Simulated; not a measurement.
# A ladder of settings on Cu3Au-type CuAu3, size series (48 atoms)

One fixed geometry of Cu3Au-type CuAu3, size series (48 atoms) is solved on a ladder of settings. A setting counts as converged where the r.m.s. difference of forces stays under 1 % of the r.m.s. force.

Main program and level: unnamed code; Kohn-Sham DFT, PBE, PAW (set soft_2, large core), plane waves.

## (1) The structure

The cell holds 48 atoms: 12 Cu and 36 Au. Its edges and angles: a = 7.960 Å, b = 7.960 Å, c = 11.940 Å, α = 90.0°, β = 90.0°, γ = 90.0°. It derives from CuAu3 (Cu3Au-type), repeated 2×2×3. Cu3Au-type CuAu3 (cell 3.98, 3.98, 3.98, 90, 90, 90), 2 x 2 x 3 conventional cells; every coordinate displaced by a Gaussian of 0.08 Å.

Before any run, some limits are plain. Spin–orbit coupling is left out, which matters for the levels of the heavy elements.

## (2) Plane-wave single point

This run is the reference for what follows, at a cutoff of 420 eV.

File input.yaml:

```yaml
crystal:
  lattice:
    - [7.96, 0.0, 0.0]
    - [0.0, 7.96, 0.0]
    - [0.0, 0.0, 11.94]
  atoms:
    - { symbol: Cu, position: [0.01592, 0.00709, 0.00574] }
    - { symbol: Au, position: [0.01424, 0.25662, 0.15604] }
    - { symbol: Au, position: [0.24691, 0.01297, 0.17254] }
    - { symbol: Au, position: [0.25252, 0.24725, 0.99888] }
    - { symbol: Cu, position: [0.98942, 0.9819, 0.32606] }
    - { symbol: Au, position: [0.00844, 0.25709, 0.49706] }
    - { symbol: Au, position: [0.27818, 0.99288, 0.50102] }
    - { symbol: Au, position: [0.24582, 0.23649, 0.33059] }
    - { symbol: Cu, position: [0.99959, 0.00289, 0.66983] }
    - { symbol: Au, position: [0.00062, 0.23463, 0.8291] }
    - { symbol: Au, position: [0.24658, 0.00578, 0.82452] }
    - { symbol: Au, position: [0.25894, 0.24973, 0.6699] }
    - { symbol: Cu, position: [0.0005, 0.51184, 0.0007] }
    - { symbol: Au, position: [0.98344, 0.75994, 0.1621] }
    - { symbol: Au, position: [0.26318, 0.51639, 0.15876] }
    - { symbol: Au, position: [0.24679, 0.75183, 0.99842] }
    - { symbol: Cu, position: [0.99927, 0.5103, 0.34078] }
    - { symbol: Au, position: [0.00781, 0.74871, 0.49415] }
    - { symbol: Au, position: [0.25999, 0.48534, 0.49632] }
    - { symbol: Au, position: [0.25058, 0.73999, 0.33924] }
    - { symbol: Cu, position: [0.99591, 0.48881, 0.66009] }
    - { symbol: Au, position: [0.00139, 0.75286, 0.8334] }
    - { symbol: Au, position: [0.27168, 0.49151, 0.82341] }
    - { symbol: Au, position: [0.23819, 0.7513, 0.66666] }
    - { symbol: Cu, position: [0.49255, 0.99447, 0.99112] }
    - { symbol: Au, position: [0.48656, 0.247, 0.16019] }
    - { symbol: Au, position: [0.76399, 0.00417, 0.17259] }
    - { symbol: Au, position: [0.74837, 0.24947, 0.00283] }
    - { symbol: Cu, position: [0.4977, 0.01996, 0.33374] }
    - { symbol: Au, position: [0.50451, 0.24277, 0.5045] }
    - { symbol: Au, position: [0.74486, 0.01606, 0.51508] }
    - { symbol: Au, position: [0.75104, 0.2705, 0.33166] }
    - { symbol: Cu, position: [0.50585, 0.99728, 0.66381] }
    - { symbol: Au, position: [0.52203, 0.25067, 0.83574] }
    - { symbol: Au, position: [0.73571, 0.00169, 0.84323] }
    - { symbol: Au, position: [0.7447, 0.25527, 0.6586] }
    - { symbol: Cu, position: [0.51403, 0.4757, 0.99491] }
    - { symbol: Au, position: [0.49827, 0.75293, 0.16925] }
    - { symbol: Au, position: [0.76301, 0.50379, 0.16608] }
    - { symbol: Au, position: [0.77009, 0.75303, 0.98812] }
    - { symbol: Cu, position: [0.50379, 0.49161, 0.339] }
    - { symbol: Au, position: [0.50315, 0.76354, 0.50348] }
    - { symbol: Au, position: [0.73491, 0.50767, 0.49369] }
    - { symbol: Au, position: [0.75451, 0.77312, 0.34536] }
    - { symbol: Cu, position: [0.49936, 0.48024, 0.67537] }
    - { symbol: Au, position: [0.50188, 0.73453, 0.83813] }
    - { symbol: Au, position: [0.77062, 0.50562, 0.84972] }
    - { symbol: Au, position: [0.74326, 0.74559, 0.67264] }
kpoints:
  mp_grid: { grid: [3, 3, 2] }
hamiltonian:
  xc: pbe
  pseudopotentials: { kind: paw, core: large }
scf:
  occupations: { method: fermi_dirac, width: 0.1 }
output:
  forces: true
  stress: true
  populations: true
  dos:
    method: { smearing: { sigma: 0.1 } }
    de: 0.1
    projected: { site_lists: { Au: [Au], Cu: [Cu] } }
  eigenvalues: true
  write_density: true
  write_potential: true
  volumetric_format: npy
  elf: true
```

Launch:

```sh
dft run input.yaml --threads 4 --pin off --max-ram 8192MiB --backend cpu --events-out ev --progress --plain --runs-dir out
```

Numbers of over 12 decimals in the logs are rounded to 6 here.

The program printed:

```text
Engine: dft, aarch64-unknown-linux-gnu
Pseudopotentials: kind: paw
Pseudopotential: Cu, paw, valence charge 19, recommended cutoff 420 eV (normal), Cu.paw
Pseudopotential: Au, paw, valence charge 11, recommended cutoff 420 eV (normal), Au.paw#standard-large-core
[... 5 lines on functional and potentials left out ...]
Crystal: 48 atoms, lattice volume = 756.538 Å³
Basis set: ecut = 420 eV, 14743 PW (Γ), exchange–correlation on 108×108×160 points (8 copies of the dense FFT grid, shifted against one another)
Bands: 375, of which v1, the nominal top of the filled ones, is band 312 counted from 1 (311 counted from 0)
Symmetry: 1 space group operations
Space group: P1 (ITA 1), of the structure as read, at distance tolerance 9.1e-5 Å
k-points: 10 of 18 (time reversal used)
[... 5 lines on functional and potentials left out ...]
Initial density: superposition of atomic densities (chi_scale 0.1, normalization cell, long waves kept (reshape's long-wave potential 0.02 eV rms))
Initial wavefunctions: pseudopotential atomic-orbital guess
Functional: x = pbe(κ = 0.804, μ = 0.219515), c = pbe(β = 0.066725)
SCF iter   1: F=—  HF=-461158.381946 eV  |F-HF|=—  |Δ(HF+E_count)|=         —  Δρ=1.34e-1  dr2=1.86e2  ethr=3.10e-3  ⟨swp⟩=5.0  Hψ=15128  notcnv=0  defer=286
preconditioner: auto → Resta (q_TF=auto, 2.642 Å⁻¹)  ε∞=13.6  [insulator: Δε(μ)=0.383 eV  Ē_g=8.750 eV  σ=0.100 eV  W_gap=0.64  n_scr=238 (ndim 8)  ℏωp=31.0 eV  f_vac=0.000  D(μ)=5.84/eV (n_scr^D=20)  ε∞_Penn≈13.6]
SCF iter   2: F=—  HF=-461123.643914 eV  |F-HF|=—  |Δ(HF+E_count)|=    3.47e1  Δρ=5.79e-2  dr2=3.11e1  ethr=3.10e-3  ⟨swp⟩=3.0  Hψ=7868  notcnv=0  defer=376
preconditioner: auto → Kerker (q_TF=auto, 2.642 Å⁻¹)  [metal: Δε(μ)=0.018 eV  Ē_g=8.441 eV  σ=0.100 eV  W_gap=0.04  n_scr=238 (ndim 8)  ℏωp=31.0 eV  f_vac=0.000  D(μ)=12.21/eV (n_scr^D=58)]
SCF iter   3: F=—  HF=-461114.437043 eV  |F-HF|=—  |Δ(HF+E_count)|=    9.21e0  Δρ=2.42e-2  dr2=8.33e0  ethr=3.10e-3  ⟨swp⟩=2.0  Hψ=7571  notcnv=0  defer=379
SCF iter   4: F=—  HF=-461113.384583 eV  |F-HF|=—  |Δ(HF+E_count)|=    1.05e0  Δρ=2.03e-2  dr2=1.73e0  ethr=1.34e-3  ⟨swp⟩=2.5  Hψ=6206  notcnv=0  defer=379
SCF iter   5: F=—  HF=-461113.434900 eV  |F-HF|=—  |Δ(HF+E_count)|=   5.03e-2  Δρ=1.45e-2  dr2=1.25e0  ethr=2.78e-4  ⟨swp⟩=2.0  Hψ=5505  notcnv=0  defer=385
SCF iter   6: F=—  HF=-461113.370361 eV  |F-HF|=—  |Δ(HF+E_count)|=   6.45e-2  Δρ=6.29e-3  dr2=2.60e-1  ethr=2.01e-4  ⟨swp⟩=2.0  Hψ=3674  notcnv=0  defer=385
SCF iter   7: F=—  HF=-461113.354587 eV  |F-HF|=—  |Δ(HF+E_count)|=   1.58e-2  Δρ=1.34e-3  dr2=1.41e-2  ethr=4.17e-5  ⟨swp⟩=1.7  Hψ=3770  notcnv=0  defer=385
SCF iter   8: F=—  HF=-461113.353264 eV  |F-HF|=—  |Δ(HF+E_count)|=   1.32e-3  Δρ=6.09e-4  dr2=1.87e-3  ethr=2.26e-6  ⟨swp⟩=2.1  Hψ=6759  notcnv=0  defer=385
SCF iter   9: F=—  HF=-461113.353134 eV  |F-HF|=—  |Δ(HF+E_count)|=   1.29e-4  Δρ=4.06e-4  dr2=1.04e-3  ethr=2.99e-7  ⟨swp⟩=2.2  Hψ=7067  notcnv=0  defer=383
SCF iter  10: F=—  HF=-461113.353002 eV  |F-HF|=—  |Δ(HF+E_count)|=   1.32e-4  Δρ=3.20e-5  dr2=1.91e-5  ethr=1.66e-7  ⟨swp⟩=2.0  Hψ=4118  notcnv=0  defer=383
SCF iter  11: F=—  HF=-461113.353476 eV  |F-HF|=—  |Δ(HF+E_count)|=   4.73e-4  Δρ=1.72e-5  dr2=3.76e-6  ethr=3.05e-9  ⟨swp⟩=2.4  Hψ=6198  notcnv=0  defer=383
SCF iter  12: F=—  HF=-461113.353476 eV  |F-HF|=—  |Δ(HF+E_count)|=   2.01e-7  Δρ=1.37e-5  dr2=1.45e-6  ethr=6.03e-10  ⟨swp⟩=2.0  Hψ=6471  notcnv=0  defer=383
SCF iter  13: F=—  HF=-461113.353475 eV  |F-HF|=—  |Δ(HF+E_count)|=   2.40e-7  Δρ=3.29e-6  dr2=2.49e-7  ethr=2.32e-10  ⟨swp⟩=2.0  Hψ=6468  notcnv=0  defer=383
SCF iter  14: F=-461113.353475 eV  HF=-461113.353475 eV  |F-HF|=1.81e-8  |Δ(HF+E_count)|=   1.83e-8  Δρ=7.10e-7  dr2=2.07e-8  ethr=1.60e-11  ⟨swp⟩=15.5  Hψ=29579  notcnv=0
SCF 1 converged in 14 iterations: F = -461113.353475 eV  dr2 = 2.07e-8
  greatest PAW one-centre occupation: 1.000 electrons in one spin orbital (limit 2), on the Cu atom at site 20 (counted from 0), in its partial waves of l = 0
SCF converged after 14 iterations
Free energy (F): -461113.353475 eV
Harris-Foulkes:  -461113.353475 eV  (|F-HF|=1.81e-8)
Internal energy: -461112.833658 eV  (E = F + TS)
E sigma→0 (E₀):  -461113.093567 eV
Entropy (-TS):   -0.519817 eV (-10.830 meV/atom)
Fermi energy:    16.171362 eV
--- Per-component energies (eV) ---
  E_band       = 261.792019
  E_kinetic    = 16030.505059
  E_local      = -73029.331814  (includes V_loc(G=0)·N_el)
  E_nonlocal   = 12552.397574
  E_hartree    = 30616.608430
  E_xc         = -12137.734605
  E_vxc        = -6618.555911  (∫ρ·V_xc dr)
  E_paw        = -365838.904360  (= ΣΔE_a)
  E_vpaw       = -9906.461066  (= ΣTr[D̂ρ^β])
  E_aug_tail   = 0.014162  (compensation charges beyond the density's cutoff)
  E_ewald      = -69306.388104
  E_smearing   = -0.519817  (= −TS)
  E_closure    = -0.000000  (closes the sum)
  Σ components = -461113.353475   (vs F -461113.353475, Δ=0.00e0)
--- Forces (eV/Å), atoms counted from 1 ---
  atom   1  Cu    -0.31424088    -0.15897207    -0.38240941
  atom   2  Au    -1.06784319     0.72938448     0.82458164
  atom   3  Au     0.07470341    -2.48931736    -0.57455589
  atom   4  Au     0.08051212     0.42462700    -1.28431479
  atom   5  Cu     0.87416589     0.94812690     0.68795909
  atom   6  Au    -0.48673087    -0.75434350     0.08070713
  atom   7  Au    -2.21376714     0.97076053     0.00536605
  atom   8  Au    -0.11577076     1.17394145     0.77115885
  atom   9  Cu    -0.15205576    -0.16582153    -0.43640291
  atom  10  Au    -0.49019445     0.94074096     0.21477730
  atom  11  Au     0.88720106    -0.88384928     0.70024741
  atom  12  Au    -0.40389382    -0.38239110    -0.85861274
  atom  13  Cu     0.72041395    -0.47539526     0.15089989
  atom  14  Au     1.98665495    -0.71351891     0.49683735
[...]
atom  47  Au    -0.26732197    -1.55832098    -1.98535774
  atom  48  Au     0.53658568    -0.16714417    -0.32737730
  max |Σ_I F_I| component: 6.43e-6 eV/Å
--- Stress (GPa, compression-positive) ---
       11.651322      -0.393964       0.034988
       -0.393964      12.172547       0.465477
        0.034988       0.465477      11.483215
  P = ⅓ Tr σ = 11.7690 GPa (117.690 kbar)
--- Band table (eV; the first three rows and the last of 10) ---
  k-point 0: bands = ["-95.9771", "-95.9443", "-95.9423", "-95.9374", [... 359 levels ...], "24.0338", "24.0459", "24.0819", "24.1395", "24.1462", "24.2092", "24.2497", "24.2668", "24.3017", "24.3328", "24.3915", "24.4499"]
[...]
--- Löwdin populations: 48 sites ---
  site symbol       q [e]
     0     Cu     18.8117
     1     Au     10.8509
     2     Au     10.8493
[...]
47     Au     10.8692
  spilling = 0.011770 (of n_electrons = 624.000000)
```

It took 5.1 min on 4 threads of Arm Neoverse V2, shared host; peak memory 5.6 GiB; 20 min of CPU time.

The program notes that potentials were chosen by core size.

Read from the output:

```yaml
free_energy: -461113.3535 eV
free_energy_per_atom: -9606.5282 eV/atom
scf_cycles: 14
pressure: 11.77 GPa
r_m_s_force_component: 0.845 eV/Å
longest_force: 3.114 eV/Å
fermi_energy: 16.17 eV
levels_partly_filled_by_over_2_per_cent: 58
spilling_of_the_projection: 0.01177
```

The r.m.s. force component of 0.85 eV/Å and the pressure of 12 GPa set the scale for the differences below.

## (3) Γ point alone

Γ alone is the cheapest sampling; it is sound only if the cell is large enough.

input.yaml, the sections that differ from step 2:

```yaml
kpoints:
  mp_grid: { grid: [1, 1, 1] }
output:
  forces: true
  stress: true
  populations: intrinsic
  dos:
    method: { smearing: { sigma: 0.15 } }
    de: 0.1
    projected: { site_lists: { Au: [Au], Cu: [Cu] } }
  eigenvalues: true
# crystal, hamiltonian, scf: as in step 2
```

The program printed:

```text
[...]
Crystal: 48 atoms, lattice volume = 756.538 Å³
Basis set: ecut = 420 eV, 14743 PW (Γ), exchange–correlation on 108×108×160 points (8 copies of the dense FFT grid, shifted against one another)
Bands: 375, of which v1, the nominal top of the filled ones, is band 312 counted from 1 (311 counted from 0)
Symmetry: 1 space group operations
[...]
k-points: 1
[...]
SCF iter   1: F=—  HF=-461158.077903 eV  |F-HF|=—  |Δ(HF+E_count)|=         —  Δρ=1.36e-1  dr2=1.89e2  ethr=3.10e-3  ⟨swp⟩=5.0  Hψ=1472  notcnv=0  defer=33
[...]
SCF iter  15: F=-461111.904794 eV  HF=-461111.904794 eV  |F-HF|=1.54e-8  |Δ(HF+E_count)|=   1.86e-8  Δρ=1.10e-6  dr2=1.37e-8  ethr=1.60e-11  ⟨swp⟩=11.0  Hψ=1756  notcnv=0
SCF 1 converged in 15 iterations: F = -461111.904794 eV  dr2 = 1.37e-8
[...]
SCF converged after 15 iterations
Free energy (F): -461111.904794 eV
[...]
Internal energy: -461110.922455 eV  (E = F + TS)
E sigma→0 (E₀):  -461111.413624 eV
Entropy (-TS):   -0.982339 eV (-20.465 meV/atom)
Fermi energy:    15.735686 eV
[...]
--- Forces (eV/Å), atoms counted from 1 ---
  atom   1  Cu    -0.22410104    -0.15621873    -0.44783605
  atom   2  Au    -1.15133587     0.77529536     0.85456110
  atom   3  Au     0.26342927    -2.35948928    -0.58483222
  atom   4  Au     0.09673704     0.33323596    -1.34550558
  atom   5  Cu     0.75848849     0.85728925     0.71221826
  atom   6  Au    -0.34545265    -0.66703343     0.09640389
  atom   7  Au    -2.16995826     0.89507213    -0.08998226
  atom   8  Au    -0.19504632     1.11146248     0.79292453
  atom   9  Cu    -0.18334636    -0.17099701    -0.42428161
  atom  10  Au    -0.51637904     0.79176091     0.28515452
  atom  11  Au     0.85855512    -0.77670161     0.75810607
  atom  12  Au    -0.49411805    -0.29289125    -0.79457679
  atom  13  Cu     0.64494819    -0.47924710     0.12864499
  atom  14  Au     1.63766476    -0.73064728     0.44929670
[...]
atom  47  Au    -0.20105499    -1.46966653    -2.15163223
  atom  48  Au     0.38917132    -0.26309441    -0.34309533
  max |Σ_I F_I| component: 3.15e-6 eV/Å
--- Stress (GPa, compression-positive) ---
       11.862091      -0.357756      -0.009652
       -0.357756      12.427717       0.588681
       -0.009652       0.588681      10.896872
  P = ⅓ Tr σ = 11.7289 GPa (117.289 kbar)
--- Band table (eV) ---
[...]
--- intrinsic populations: 48 sites ---
  site symbol       q [e]
     0     Cu     18.9557
     1     Au     10.9463
     2     Au     10.9571
[...]
47     Au     11.1082
  spilling = 0.000000 (of n_electrons = 624.000000)
```

It took 13 s on 4 threads; peak memory 1.1 GiB; 49 s of CPU time.

Forces differ from the reference by 90 meV/Å r.m.s., 11 % of their size, far over a tolerance of 1 %; the energy by +30 meV/atom and the pressure by -0.040 GPa. The setting is coarser than the default on purpose.

## (4) Support functions medium

The cell is solved in localised support functions. The level medium gives here a grid of 48×48×60 points and a radius of 3.82 Å.

This step: Kohn-Sham DFT, PBE, PAW (set soft_2, large core), localised support functions (medium).

input.yaml, the sections that differ from step 3:

```yaml
kpoints:
  mp_grid: { grid: [3, 3, 2] }
scf:
  occupations: { method: fermi_dirac, width: 0.1 }
  eigensolver: { kind: { support_functions: { accuracy: medium } } }
  max_iter: 150
output:
  forces: true
  stress: true
  eigenvalues: true
# crystal, hamiltonian: as in step 3
```

The program printed:

```text
Warning: scf.eigensolver.kind.support_functions: disabling space-group detection — the functions' gradient is summed over unrotated k-points, so no spatial operation reduces the k-mesh or symmetrises the density; time reversal is kept, so that k and −k are solved as one point where they differ and the mesh holds both, and exact exchange and, on two spinor components, a DFT+U term hold to it where the run has them: [...]
settings of this run that can trade accuracy for cost: scf.eigensolver.kind.support_functions [...]
[...]
Crystal: 48 atoms, lattice volume = 756.538 Å³
Basis set: ecut = 420 eV, 14743 PW (Γ), exchange–correlation on 120×120×160 points (8 copies of the dense FFT grid, shifted against one another)
Bands: 375, of which v1, the nominal top of the filled ones, is band 312 counted from 1 (311 counted from 0)
Symmetry: 1 space group operations
k-points: 10 of 18 (time reversal used)
[...]
Eigensolver: Support functions (medium, 48×48×60 points, laid for a spacing of at most 0.212739 Å, radius 3.823674 Å, 1 species' potentials softened for the grid, 1 wholly corrected for its errors in the mean over positions, 2 with the egg-box correction, energy correction by stochastic trace)
[...]
SCF iter   1: F=—  HF=-461040.015238 eV  |F-HF|=—  |Δ(HF+E_count)|=         —  Δρ=1.01e-1  dr2=1.10e2  ethr=1.00e-1
[...]
SCF iter  20: F=-461113.344466 eV  HF=-461113.344466 eV  |F-HF|=1.41e-7  |Δ(HF+E_count)|=   5.54e-3  Δρ=4.90e-6  dr2=1.89e-7  ethr=1.92e-11
SCF 1 converged in 20 iterations: F = -461113.504386 eV  dr2 = 1.89e-7
[...]
SCF converged after 20 iterations
Stability not checked: this state was not tested for a lower state beside it, because the mixer in use, unlike msr1, does not test its closes by its own steps (another_mixer; see scf.mixing.algorithm and scf.lower_state_search)
Free energy (F): -461113.504386 eV
[...]
Internal energy: -461112.985443 eV  (E = F + TS)
E sigma→0 (E₀):  -461113.244914 eV
Entropy (-TS):   -0.518942 eV (-10.811 meV/atom)
Fermi energy:    16.172327 eV
[...]
--- Forces (eV/Å), atoms counted from 1 ---
  atom   1  Cu    -0.31267440    -0.15734798    -0.38012027
  atom   2  Au    -1.06620738     0.72601791     0.81999209
  atom   3  Au     0.07341573    -2.48312060    -0.57282513
  atom   4  Au     0.08018878     0.42238007    -1.28062762
  atom   5  Cu     0.87150846     0.94710106     0.68640596
  atom   6  Au    -0.48557019    -0.75260575     0.08060972
  atom   7  Au    -2.20819857     0.96833514     0.00603201
  atom   8  Au    -0.11662610     1.17011249     0.77101617
  atom   9  Cu    -0.15187226    -0.16568039    -0.43673741
  atom  10  Au    -0.48820233     0.93779422     0.21227148
  atom  11  Au     0.88317478    -0.88296158     0.69870617
  atom  12  Au    -0.40232957    -0.38247968    -0.85962855
  atom  13  Cu     0.71990385    -0.47390167     0.15067991
  atom  14  Au     1.98062088    -0.71239098     0.49606641
[...]
atom  47  Au    -0.26609190    -1.55543641    -1.97976307
  atom  48  Au     0.53395551    -0.16679626    -0.32968437
  max |Σ_I F_I| component: 1.93e-2 eV/Å
--- Stress (GPa, compression-positive) ---
       11.663442      -0.392933       0.031753
       -0.392933      12.186331       0.461035
        0.031753       0.461036      11.510946
  P = ⅓ Tr σ = 11.7869 GPa (117.869 kbar)
--- Band table (eV; the first three rows and the last of 10) ---
[...]
```

It took 9.9 min on 4 threads; peak memory 2.7 GiB; 36 min of CPU time.

The program notes that the band table was not solved further than the SCF left it, the correction for the support functions is uncertain and it switched symmetry off.

Keys that differ from the reference: support_functions.accuracy = "medium" and scf.max_iter = 150.

Forces differ from the reference by 2.5 meV/Å r.m.s., 0.30 % of their size, well within a tolerance of 1 %; the energy by -3.1 meV/atom. It took 9.9 min and 20 cycles; the reference's time can't be set against it, since the two runs asked for unlike analyses.

(Continued in part 2 of 2.)

[Logs are printed without paths, hosts, clocks, repeated set-up lines and the standing remarks that a program may print on its own settings, such as how far it seeks lower states.]

[Hosts, paths, dates, database ids (printed as entryN), source tags and the programs' standing remarks are cut or masked in the printed files.]
